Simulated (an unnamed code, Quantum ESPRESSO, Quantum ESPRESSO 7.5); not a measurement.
**Work-function anisotropy of Na**

Aim: the work function of the low-index faces of Na, their order, and how far the functional matters.

Calculated with Quantum ESPRESSO 7.5; plane-wave DFT, PBE, GBRV ultrasoft pseudopotentials (geometry and cross-check by the unnamed code with PAW datasets; geometry under PBE).

**What experiment says.**

“Anisotropic work function of elemental crystals” (2019, arxiv:1902.07811) quotes from earlier work for Na (polycrystalline sample, no single face): work function, loosely compared (polycrystalline sample, no single face) 2.75 eV.

### Step 1. Set-up

The cell holds 7 atoms: 7 Na. Cell: a = 3.663 Å, b = 3.663 Å, c = 33.946 Å, α = 90.0°, β = 90.0°, γ = 70.5°. It derives from Na. Vacuum lies along c.

### Step 2. Relaxation with the unnamed code of (110)

A relaxation in the unnamed code fixes the structure of this slab for the runs on it.

input.yaml

```yaml
crystal:
  lattice:
    - [2.9910616844, -2.115, 0.0]
    - [2.9910616844, 2.115, 0.0]
    - [0.0, 0.0, 33.9463701065]
  atoms:
    - { symbol: Na, position: [0.0, 0.0, 0.2356658451] }
    - { symbol: Na, position: [0.5, 0.5, 0.3237772301] }
    - { symbol: Na, position: [0.0, 0.0, 0.411888615] }
    - { symbol: Na, position: [0.5, 0.5, 0.5] }
    - { symbol: Na, position: [0.0, 0.0, 0.588111385] }
    - { symbol: Na, position: [0.5, 0.5, 0.6762227699] }
    - { symbol: Na, position: [0.0, 0.0, 0.7643341549] }
kpoints:
  mp_grid: { grid: [8, 8, 1] }
hamiltonian:
  xc: pbe
scf:
  occupations: { method: fermi_dirac, width: 0.1 }
  convergence: { dr2_threshold: 1.0e-08 }
efield:
  axis: 3
  dipole_correction: true
  ramp_position: 0.97
  ramp_width: 0.04
relax:
  f_tol: 0.01
  constraints: [{ sites: [2, 3, 4] }]
output:
  write_potential: true
  write_density: true
  volumetric_format: npy
```

Started as:

```bash
$ dft run input.yaml --threads 4 --pin off --max-ram 8192MiB --backend cpu --events-out ev --progress --plain --runs-dir out
```

Numbers of over 12 decimals in the logs are rounded to 6 here.

What it wrote:

```text
Engine: dft, aarch64-unknown-linux-gnu
Pseudopotentials: kind: paw
Pseudopotential: Na, paw, valence charge 9, recommended cutoff 420 eV (normal), Na.paw
Functional definition: PBE
  parameter kappa = 0.804
  parameter beta = 0.066725
  exchange = pbe_x(kappa = kappa, mu = beta*pi^2/3)
  correlation = pbe_c(beta = beta)
Crystal: 7 atoms, lattice volume = 429.496 Å³
Basis set: ecut = 420 eV, 8331 PW (Γ), exchange–correlation on 50×50×480 points (8 copies of the dense FFT grid, shifted against one another)
Bands: 39, of which v1, the nominal top of the filled ones, is band 32 counted from 1 (31 counted from 0)
Symmetry: 4 space group operations
k-points: 21 of 64
Non-local potential: Na, projectors of the file, l = 0: 3, l = 1: 2, l = 2: 1
PAW form: soft (Blöchl's): semilocal exchange-correlation on the pseudo side does not see the compensation charge
PAW one-centre angular grid: Na, 110 points (default); XC on 64 Gauss nodes
Initial density: superposition of atomic densities (neutral atoms: chi_scale 0, normalization atom), corrected by the library's trained network
Initial wavefunctions: pseudopotential atomic-orbital guess
Functional: x = pbe(κ = 0.804, μ = 0.219515), c = pbe(β = 0.066725)
SCF iter   1: F=—  HF=-10404.697952 eV  |F-HF|=—  |Δ(HF+E_count)|=         —  Δρ=2.20e-3  dr2=2.10e0  ethr=1.77e-3  p=-0.000 e·Å  D=-1.14e-4 V/Å  ΔV_dip=0.00 eV  dr2_dipole=5.68e-5  V_vac-E_F(+/−)=3.10/3.09 eV  ⟨swp⟩=11.0  Hψ=3945  notcnv=0
efield: sawtooth ramp at fractional position 0.9700 (set: `efield.ramp_position`, or a place that a band, a saddle search or an elastic batch's reference lends), width 0.0400; the density the first Hamiltonian is built on has a dipole p = -0.000 e·Å; the dipole correction subtracts the counter field D = -1.14e-4 V/Å, which shifts the + side's vacuum level by +0.00 eV against the − side's; the planar-averaged density in the ramp window peaks in size at 3.5e-5 e/Å³
preconditioner: auto → LDOS  [metal: Δε(μ)=0.036 eV  Ē_g=3.084 eV  σ=0.100 eV  W_gap=0.09  n_scr=56 (ndim 8)  ℏωp=4.7 eV  f_vac=0.361  D(μ)=3.61/eV (n_scr^D=12)  β→1.0]
SCF iter   2: F=—  HF=-10404.621834 eV  |F-HF|=—  |Δ(HF+E_count)|=   7.61e-2  Δρ=5.31e-4  dr2=7.08e-3  ethr=1.77e-3  p=0.000 e·Å  D=2.74e-5 V/Å  ΔV_dip=-0.00 eV  dr2_dipole=3.97e-6  V_vac-E_F(+/−)=2.80/2.81 eV  ⟨swp⟩=1.6  Hψ=1008  notcnv=0
SCF iter   3: F=—  HF=-10404.621767 eV  |F-HF|=—  |Δ(HF+E_count)|=   6.70e-5  Δρ=2.88e-4  dr2=4.83e-4  ethr=1.12e-5  p=0.000 e·Å  D=8.52e-6 V/Å  ΔV_dip=-0.00 eV  dr2_dipole=2.23e-8  V_vac-E_F(+/−)=2.83/2.83 eV  ⟨swp⟩=2.4  Hψ=1489  notcnv=0
SCF iter   4: F=—  HF=-10404.621662 eV  |F-HF|=—  |Δ(HF+E_count)|=   1.04e-4  Δρ=8.34e-5  dr2=4.31e-5  ethr=7.66e-7  p=0.000 e·Å  D=8.54e-6 V/Å  ΔV_dip=-0.00 eV  dr2_dipole=3.86e-10  V_vac-E_F(+/−)=2.83/2.83 eV  ⟨swp⟩=2.0  Hψ=1407  notcnv=0
SCF iter   5: F=—  HF=-10404.621639 eV  |F-HF|=—  |Δ(HF+E_count)|=   2.34e-5  Δρ=1.36e-5  dr2=3.59e-6  ethr=6.83e-8  p=0.000 e·Å  D=8.06e-6 V/Å  ΔV_dip=-0.00 eV  dr2_dipole=1.91e-11  V_vac-E_F(+/−)=2.83/2.83 eV  ⟨swp⟩=2.0  Hψ=1351  notcnv=0
SCF iter   6: F=—  HF=-10404.621679 eV  |F-HF|=—  |Δ(HF+E_count)|=   4.03e-5  Δρ=3.05e-6  dr2=1.29e-7  ethr=5.70e-9  p=0.000 e·Å  D=7.63e-6 V/Å  ΔV_dip=-0.00 eV  dr2_dipole=8.97e-14  V_vac-E_F(+/−)=2.83/2.83 eV  ⟨swp⟩=1.5  Hψ=830  notcnv=0
SCF iter   7: F=-10404.621679 eV  HF=-10404.621679 eV  |F-HF|=2.96e-9  |Δ(HF+E_count)|=   2.70e-8  Δρ=5.57e-7  dr2=8.82e-9  ethr=1.59e-11  p=0.000 e·Å  D=7.54e-6 V/Å  ΔV_dip=-0.00 eV  dr2_dipole=2.77e-12  V_vac-E_F(+/−)=2.83/2.83 eV  ⟨swp⟩=8.3  Hψ=4545  notcnv=0
SCF 1 converged in 7 iterations: F = -10404.621679 eV  dr2 = 8.82e-9
  greatest PAW one-centre occupation: 0.999 electrons in one spin orbital (limit 2), on the Na atom at site 0 (counted from 0), in its partial waves of l = 0
relax step   1: F+E_penalty+E_count = -10404.62167937 eV  Δ(F+E_penalty+E_count) = +0.000e0 eV  max|allowed force component| = 2.923e-2 eV/Å  Δτ_max = 0.0000 Å  (7 SCF iters, accepted)
Initial density: handed on by an earlier stage of this run
Initial wavefunctions: those handed on with the density
iter 1 solved again at ethr=2.10e-6 eV; its pass at ethr=3.10e-3 eV (dr2=1.32e-3 eV) is discarded
SCF iter   1: F=—  HF=-10404.622903 eV  |F-HF|=—  |Δ(HF+E_count)|=         —  Δρ=9.49e-5  dr2=9.39e-4  ethr=2.10e-6  p=0.000 e·Å  D=7.01e-6 V/Å  ΔV_dip=-0.00 eV  dr2_dipole=1.13e-9  V_vac-E_F(+/−)=2.83/2.83 eV  ⟨swp⟩=2.0  Hψ=2445  notcnv=0
efield: sawtooth ramp at fractional position 0.9700 (set: `efield.ramp_position`, or a place that a band, a saddle search or an elastic batch's reference lends), width 0.0400; the density the first Hamiltonian is built on has a dipole p = 0.000 e·Å; the dipole correction subtracts the counter field D = 7.01e-6 V/Å, which shifts the + side's vacuum level by -0.00 eV against the − side's; the planar-averaged density in the ramp window peaks in size at 1.9e-5 e/Å³
preconditioner: auto → LDOS  [metal: Δε(μ)=0.031 eV  Ē_g=3.028 eV  σ=0.100 eV  W_gap=0.08  n_scr=56 (ndim 8)  ℏωp=4.7 eV  f_vac=0.363  D(μ)=3.71/eV (n_scr^D=12)  β→1.0]
SCF iter   2: F=—  HF=-10404.622838 eV  |F-HF|=—  |Δ(HF+E_count)|=   6.50e-5  Δρ=2.31e-5  dr2=1.05e-5  ethr=1.49e-6  p=0.000 e·Å  D=5.29e-6 V/Å  ΔV_dip=-0.00 eV  dr2_dipole=3.10e-8  V_vac-E_F(+/−)=2.82/2.82 eV  ⟨swp⟩=1.4  Hψ=828  notcnv=0
SCF iter   3: F=—  HF=-10404.622799 eV  |F-HF|=—  |Δ(HF+E_count)|=   3.96e-5  Δρ=7.88e-6  dr2=1.21e-6  ethr=1.67e-8  p=0.000 e·Å  D=6.91e-6 V/Å  ΔV_dip=-0.00 eV  dr2_dipole=3.22e-10  V_vac-E_F(+/−)=2.82/2.82 eV  ⟨swp⟩=1.8  Hψ=903  notcnv=0
SCF iter   4: F=—  HF=-10404.622842 eV  |F-HF|=—  |Δ(HF+E_count)|=   4.34e-5  Δρ=4.09e-6  dr2=8.39e-8  ethr=1.92e-9  p=0.000 e·Å  D=7.00e-6 V/Å  ΔV_dip=-0.00 eV  dr2_dipole=1.90e-11  V_vac-E_F(+/−)=2.82/2.82 eV  ⟨swp⟩=2.1  Hψ=1324  notcnv=0
SCF iter   5: F=—  HF=-10404.622842 eV  |F-HF|=—  |Δ(HF+E_count)|=   5.31e-9  Δρ=1.90e-6  dr2=2.21e-8  ethr=1.59e-11  p=0.000 e·Å  D=7.00e-6 V/Å  ΔV_dip=-0.00 eV  dr2_dipole=9.72e-13  V_vac-E_F(+/−)=2.82/2.82 eV  ⟨swp⟩=7.8  Hψ=4847  notcnv=0
SCF iter   6: F=-10404.622842 eV  HF=-10404.622842 eV  |F-HF|=3.82e-10  |Δ(HF+E_count)|=   3.88e-9  Δρ=2.78e-7  dr2=1.78e-9  ethr=1.59e-11  p=0.000 e·Å  D=7.01e-6 V/Å  ΔV_dip=-0.00 eV  dr2_dipole=3.09e-14  V_vac-E_F(+/−)=2.82/2.82 eV  ⟨swp⟩=6.8  Hψ=4219  notcnv=0
SCF 2 converged in 6 iterations: F = -10404.622842 eV  dr2 = 1.78e-9
[...]
preconditioner: auto → LDOS  [metal: Δε(μ)=0.063 eV  Ē_g=3.043 eV  σ=0.100 eV  W_gap=0.16  n_scr=56 (ndim 8)  ℏωp=4.7 eV  f_vac=0.369  D(μ)=3.68/eV (n_scr^D=12)  β→1.0]
SCF iter   2: F=—  HF=-10404.625204 eV  |F-HF|=—  |Δ(HF+E_count)|=   1.41e-4  Δρ=1.28e-4  dr2=5.08e-3  ethr=2.91e-5  p=0.000 e·Å  D=9.52e-7 V/Å  ΔV_dip=-0.00 eV  dr2_dipole=2.37e-7  V_vac-E_F(+/−)=2.80/2.80 eV  ⟨swp⟩=1.0  Hψ=987  notcnv=0
SCF iter   3: F=—  HF=-10404.625063 eV  |F-HF|=—  |Δ(HF+E_count)|=   1.41e-4  Δρ=4.48e-5  dr2=2.77e-4  ethr=8.07e-6  p=0.000 e·Å  D=3.45e-6 V/Å  ΔV_dip=-0.00 eV  dr2_dipole=1.80e-8  V_vac-E_F(+/−)=2.81/2.81 eV  ⟨swp⟩=1.0  Hψ=819  notcnv=0
SCF iter   4: F=—  HF=-10404.625059 eV  |F-HF|=—  |Δ(HF+E_count)|=   4.15e-6  Δρ=1.30e-5  dr2=1.39e-5  ethr=4.40e-7  p=0.000 e·Å  D=5.04e-6 V/Å  ΔV_dip=-0.00 eV  dr2_dipole=9.62e-10  V_vac-E_F(+/−)=2.81/2.81 eV  ⟨swp⟩=1.1  Hψ=821  notcnv=0
SCF iter   5: F=—  HF=-10404.625014 eV  |F-HF|=—  |Δ(HF+E_count)|=   4.53e-5  Δρ=8.02e-6  dr2=1.35e-6  ethr=2.21e-8  p=0.000 e·Å  D=5.06e-6 V/Å  ΔV_dip=-0.00 eV  dr2_dipole=1.02e-10  V_vac-E_F(+/−)=2.81/2.81 eV  ⟨swp⟩=1.0  Hψ=819  notcnv=0
SCF iter   6: F=—  HF=-10404.625057 eV  |F-HF|=—  |Δ(HF+E_count)|=   4.35e-5  Δρ=1.90e-6  dr2=2.10e-8  ethr=2.14e-9  p=0.000 e·Å  D=5.04e-6 V/Å  ΔV_dip=-0.00 eV  dr2_dipole=3.86e-17  V_vac-E_F(+/−)=2.81/2.81 eV  ⟨swp⟩=2.0  Hψ=1038  notcnv=0
SCF iter   7: F=-10404.625057 eV  HF=-10404.625057 eV  |F-HF|=4.21e-9  |Δ(HF+E_count)|=  8.73e-11  Δρ=2.77e-7  dr2=7.37e-9  ethr=1.59e-11  p=0.000 e·Å  D=5.03e-6 V/Å  ΔV_dip=-0.00 eV  dr2_dipole=7.60e-13  V_vac-E_F(+/−)=2.81/2.81 eV  ⟨swp⟩=7.9  Hψ=4410  notcnv=0
SCF 3 converged in 7 iterations: F = -10404.625057 eV  dr2 = 7.37e-9
relax step   3: F+E_penalty+E_count = -10404.62505738 eV  Δ(F+E_penalty+E_count) = -2.215e-3 eV  max|allowed force component| = 6.287e-3 eV/Å  Δτ_max = 0.0772 Å  (7 SCF iters, accepted)
[...]
relax step   4: F+E_penalty+E_count = -10404.62531633 eV  Δ(F+E_penalty+E_count) = -2.590e-4 eV  max|allowed force component| = 4.211e-3 eV/Å  Δτ_max = 0.0474 Å  (6 SCF iters, accepted)
SCF iter   1: F=—  HF=-10404.625348 eV  |F-HF|=—  |Δ(HF+E_count)|=         —  Δρ=3.98e-5  dr2=2.48e-4  ethr=5.28e-6  p=0.000 e·Å  D=4.33e-6 V/Å  ΔV_dip=-0.00 eV  dr2_dipole=5.41e-10  V_vac-E_F(+/−)=2.81/2.81 eV  ⟨swp⟩=2.2  Hψ=1393  notcnv=0
efield: sawtooth ramp at fractional position 0.9700 (set: `efield.ramp_position`, or a place that a band, a saddle search or an elastic batch's reference lends), width 0.0400; the density the first Hamiltonian is built on has a dipole p = 0.000 e·Å; the dipole correction subtracts the counter field D = 4.33e-6 V/Å, which shifts the + side's vacuum level by -0.00 eV against the − side's; the planar-averaged density in the ramp window peaks in size at 4.5e-6 e/Å³
preconditioner: auto → LDOS  [metal: Δε(μ)=0.063 eV  Ē_g=3.044 eV  σ=0.100 eV  W_gap=0.16  n_scr=56 (ndim 8)  ℏωp=4.7 eV  f_vac=0.370  D(μ)=3.68/eV (n_scr^D=12)  β→1.0]
SCF iter   2: F=—  HF=-10404.625336 eV  |F-HF|=—  |Δ(HF+E_count)|=   1.28e-5  Δρ=1.00e-5  dr2=3.23e-6  ethr=3.94e-7  p=0.000 e·Å  D=4.40e-6 V/Å  ΔV_dip=-0.00 eV  dr2_dipole=6.27e-10  V_vac-E_F(+/−)=2.81/2.81 eV  ⟨swp⟩=1.0  Hψ=987  notcnv=0
SCF iter   3: F=—  HF=-10404.625345 eV  |F-HF|=—  |Δ(HF+E_count)|=   9.67e-6  Δρ=3.96e-6  dr2=1.97e-7  ethr=5.12e-9  p=0.000 e·Å  D=4.10e-6 V/Å  ΔV_dip=-0.00 eV  dr2_dipole=1.05e-11  V_vac-E_F(+/−)=2.81/2.81 eV  ⟨swp⟩=1.9  Hψ=921  notcnv=0
SCF iter   4: F=—  HF=-10404.625345 eV  |F-HF|=—  |Δ(HF+E_count)|=   1.70e-8  Δρ=2.25e-6  dr2=2.33e-8  ethr=3.13e-10  p=0.000 e·Å  D=4.12e-6 V/Å  ΔV_dip=-0.00 eV  dr2_dipole=3.94e-12  V_vac-E_F(+/−)=2.81/2.81 eV  ⟨swp⟩=2.0  Hψ=1370  notcnv=0
SCF iter   5: F=-10404.625345 eV  HF=-10404.625345 eV  |F-HF|=4.49e-9  |Δ(HF+E_count)|=   2.82e-9  Δρ=1.04e-6  dr2=6.44e-9  ethr=1.59e-11  p=0.000 e·Å  D=4.15e-6 V/Å  ΔV_dip=-0.00 eV  dr2_dipole=3.93e-13  V_vac-E_F(+/−)=2.81/2.81 eV  ⟨swp⟩=7.2  Hψ=4280  notcnv=0
SCF 5 converged in 5 iterations: F = -10404.625345 eV  dr2 = 6.44e-9
relax step   5: F+E_penalty+E_count = -10404.62534531 eV  Δ(F+E_penalty+E_count) = -2.897e-5 eV  max|allowed force component| = 1.312e-3 eV/Å  Δτ_max = 0.0102 Å  (5 SCF iters, accepted)
NSCF: frozen V_eff on 21 k-points
the band table was solved once a step of the walk had ended and its energy, with any forces and stress, was formed, with the checks that follow a solve (3413 applications of the Hamiltonian). They found nothing against the state; the energy, forces and stress were not computed again (output.eigenvalues in the input reference)
WARN: The output density's exchange-correlation potential varies sharply where the density is thin. Do not read a vacuum level from v_tot or v_xc, or from such a field of the output density. On a cell that repeats whose density bears no net charge and no dipole along the vacuum's axis use v_es (v_loc + v_h of the components); under efield.dipole_correction with no amplitude use v_es + v_field, which holds any externa [...]
SCF converged after 5 iterations
Free energy (F): -10404.625345 eV
Harris-Foulkes:  -10404.625345 eV  (|F-HF|=4.49e-9)
Internal energy: -10404.502946 eV  (E = F + TS)
E sigma→0 (E₀):  -10404.564146 eV
Entropy (-TS):   -0.122399 eV (-17.486 meV/atom)
Fermi energy:    0.003783 eV
Dipole field:    D = 0.000004 V/Å  (p = 0.000008 e·Å, saw-weighted, corrected)
Work function:   Φ+ = 2.8088 eV   Φ− = 2.8090 eV
Levels:          The Fermi level and band energies are counted from a zero that moves with the ramp; work functions are not
--- Per-component energies (eV) ---
  E_band       = -1801.823241
  E_kinetic    = 840.743098
  E_local      = -35371.056333  (includes V_loc(G=0)·N_el)
  E_nonlocal   = 805.647233
  E_hartree    = 16273.297972
  E_xc         = -267.914406
  E_vxc        = -344.209165  (∫ρ·V_xc dr)
  E_paw        = -1842.171529  (= ΣΔE_a)
  E_vpaw       = -279.533535  (= ΣTr[D̂ρ^β])
  E_aug_tail   = -0.000224  (compensation charges beyond the density's cutoff)
  E_efield     = 0.000000  (sawtooth field / dipole correction)
  E_vefield    = -0.000076  (∫n·V_field dr)
  E_ewald      = 9156.951244
  E_smearing   = -0.122399  (= −TS)
  E_closure    = 0.000000  (closes the sum)
  Σ components = -10404.625345   (vs F -10404.625345, Δ=0.00e0)
--- Forces (eV/Å), atoms counted from 1 ---
  atom   1  Na     0.00000000     0.00000000    -0.00083563
  atom   2  Na     0.00000000     0.00000000     0.00131250
  atom   3  Na     0.00000000     0.00000000     0.01648416
  atom   4  Na     0.00000000     0.00000000    -0.00000002
  atom   5  Na     0.00000000     0.00000000    -0.01648416
  atom   6  Na     0.00000000     0.00000000    -0.00131240
  atom   7  Na     0.00000000     0.00000000     0.00083560
  max |Σ_I F_I| component: 4.04e-8 eV/Å
--- Band table (eV; the first three rows and the last of 21) ---
  k-point 0: bands = [... 28 lower, -3.1958, -3.0075, -2.6409, -2.1317, -1.4946, -0.7367, 0.0789, 0.7579, ... 3 higher]
  k-point 1: bands = [... 28 lower, -2.9930, -2.8053, -2.4398, -1.9321, -1.2969, -0.5413, 0.2717, 0.9423, ... 3 higher]
  k-point 2: bands = [... 28 lower, -2.3890, -2.2033, -1.8411, -1.3379, -0.7083, 0.0397, 0.8434, 1.4963, ... 3 higher]
  k-point 20: bands = [... 28 lower, 0.7758, 0.9382, 1.2351, 1.2694, 1.4262, 1.7357, 1.7871, 2.2782, ... 3 higher]
--- Relaxed structure (5 steps of the walk, 5 accepted, 0 SCFs on fresh bases) ---
  F+E_penalty+E_count = -10404.62534531 eV   max|allowed force component| = 1.312e-3 eV/Å
  atoms:
    - { symbol: Na, position: [0.0, 0.0, 0.239927] }
    - { symbol: Na, position: [0.5, 0.5, 0.325396] }
    - { symbol: Na, position: [0.0, 0.0, 0.411888615] }
    - { symbol: Na, position: [0.5, 0.5, 0.5] }
    - { symbol: Na, position: [0.0, 0.0, 0.588111385] }
    - { symbol: Na, position: [0.5, 0.5, 0.674604] }
    - { symbol: Na, position: [0.0, 0.0, 0.760073] }
```

Elapsed: 22 s, on 4 threads of Arm Neoverse V2, shared host; peak memory 0.78 GiB.

Relaxation path:

```tsv
step	energy less that of the first step (eV)	largest force component (eV/Å)
1	0.0000	0.0292
2	-0.0012	0.0246
3	-0.0034	0.0063
4	-0.0036	0.0042
5	-0.0037	0.0013
```

The atoms that moved most (Å):

```tsv
atom	dx	dy	dz	length
Na1	0.000	0.000	0.145	0.145
Na7	0.000	0.000	-0.145	0.145
Na6	0.000	0.000	-0.055	0.055
Na2	0.000	0.000	0.055	0.055
```

 Held were the atoms numbered 3, 4 and 5; the forces quoted are those on the free ones.

This step gave:

* free energy: -10404.6253 eV
* energy at zero smearing: -10404.5641 eV
* smearing term TS: 0.1224 eV
* Fermi energy: 0.003783 eV
* symmetry operations: 4
* work function of the upper face: 2.809 eV
* work function of the lower face: 2.809 eV
* dipole along the normal: 8.48e-6 e·Å

(Part 1 of 6 ends here.)

[Logs are printed without paths, hosts, clocks, repeated set-up lines and the standing remarks that a program may print on its own settings, such as how far it seeks lower states.]

[Hosts, paths, dates, database ids (printed as entryN), source tags and the programs' standing remarks are cut or masked in the printed files.]

[Maps of the electrostatic potential energy from the unnamed code leave out the sawtooth potential of an applied field or a dipole correction, so their vacuum need not be flat; planar profiles and work functions include it.]
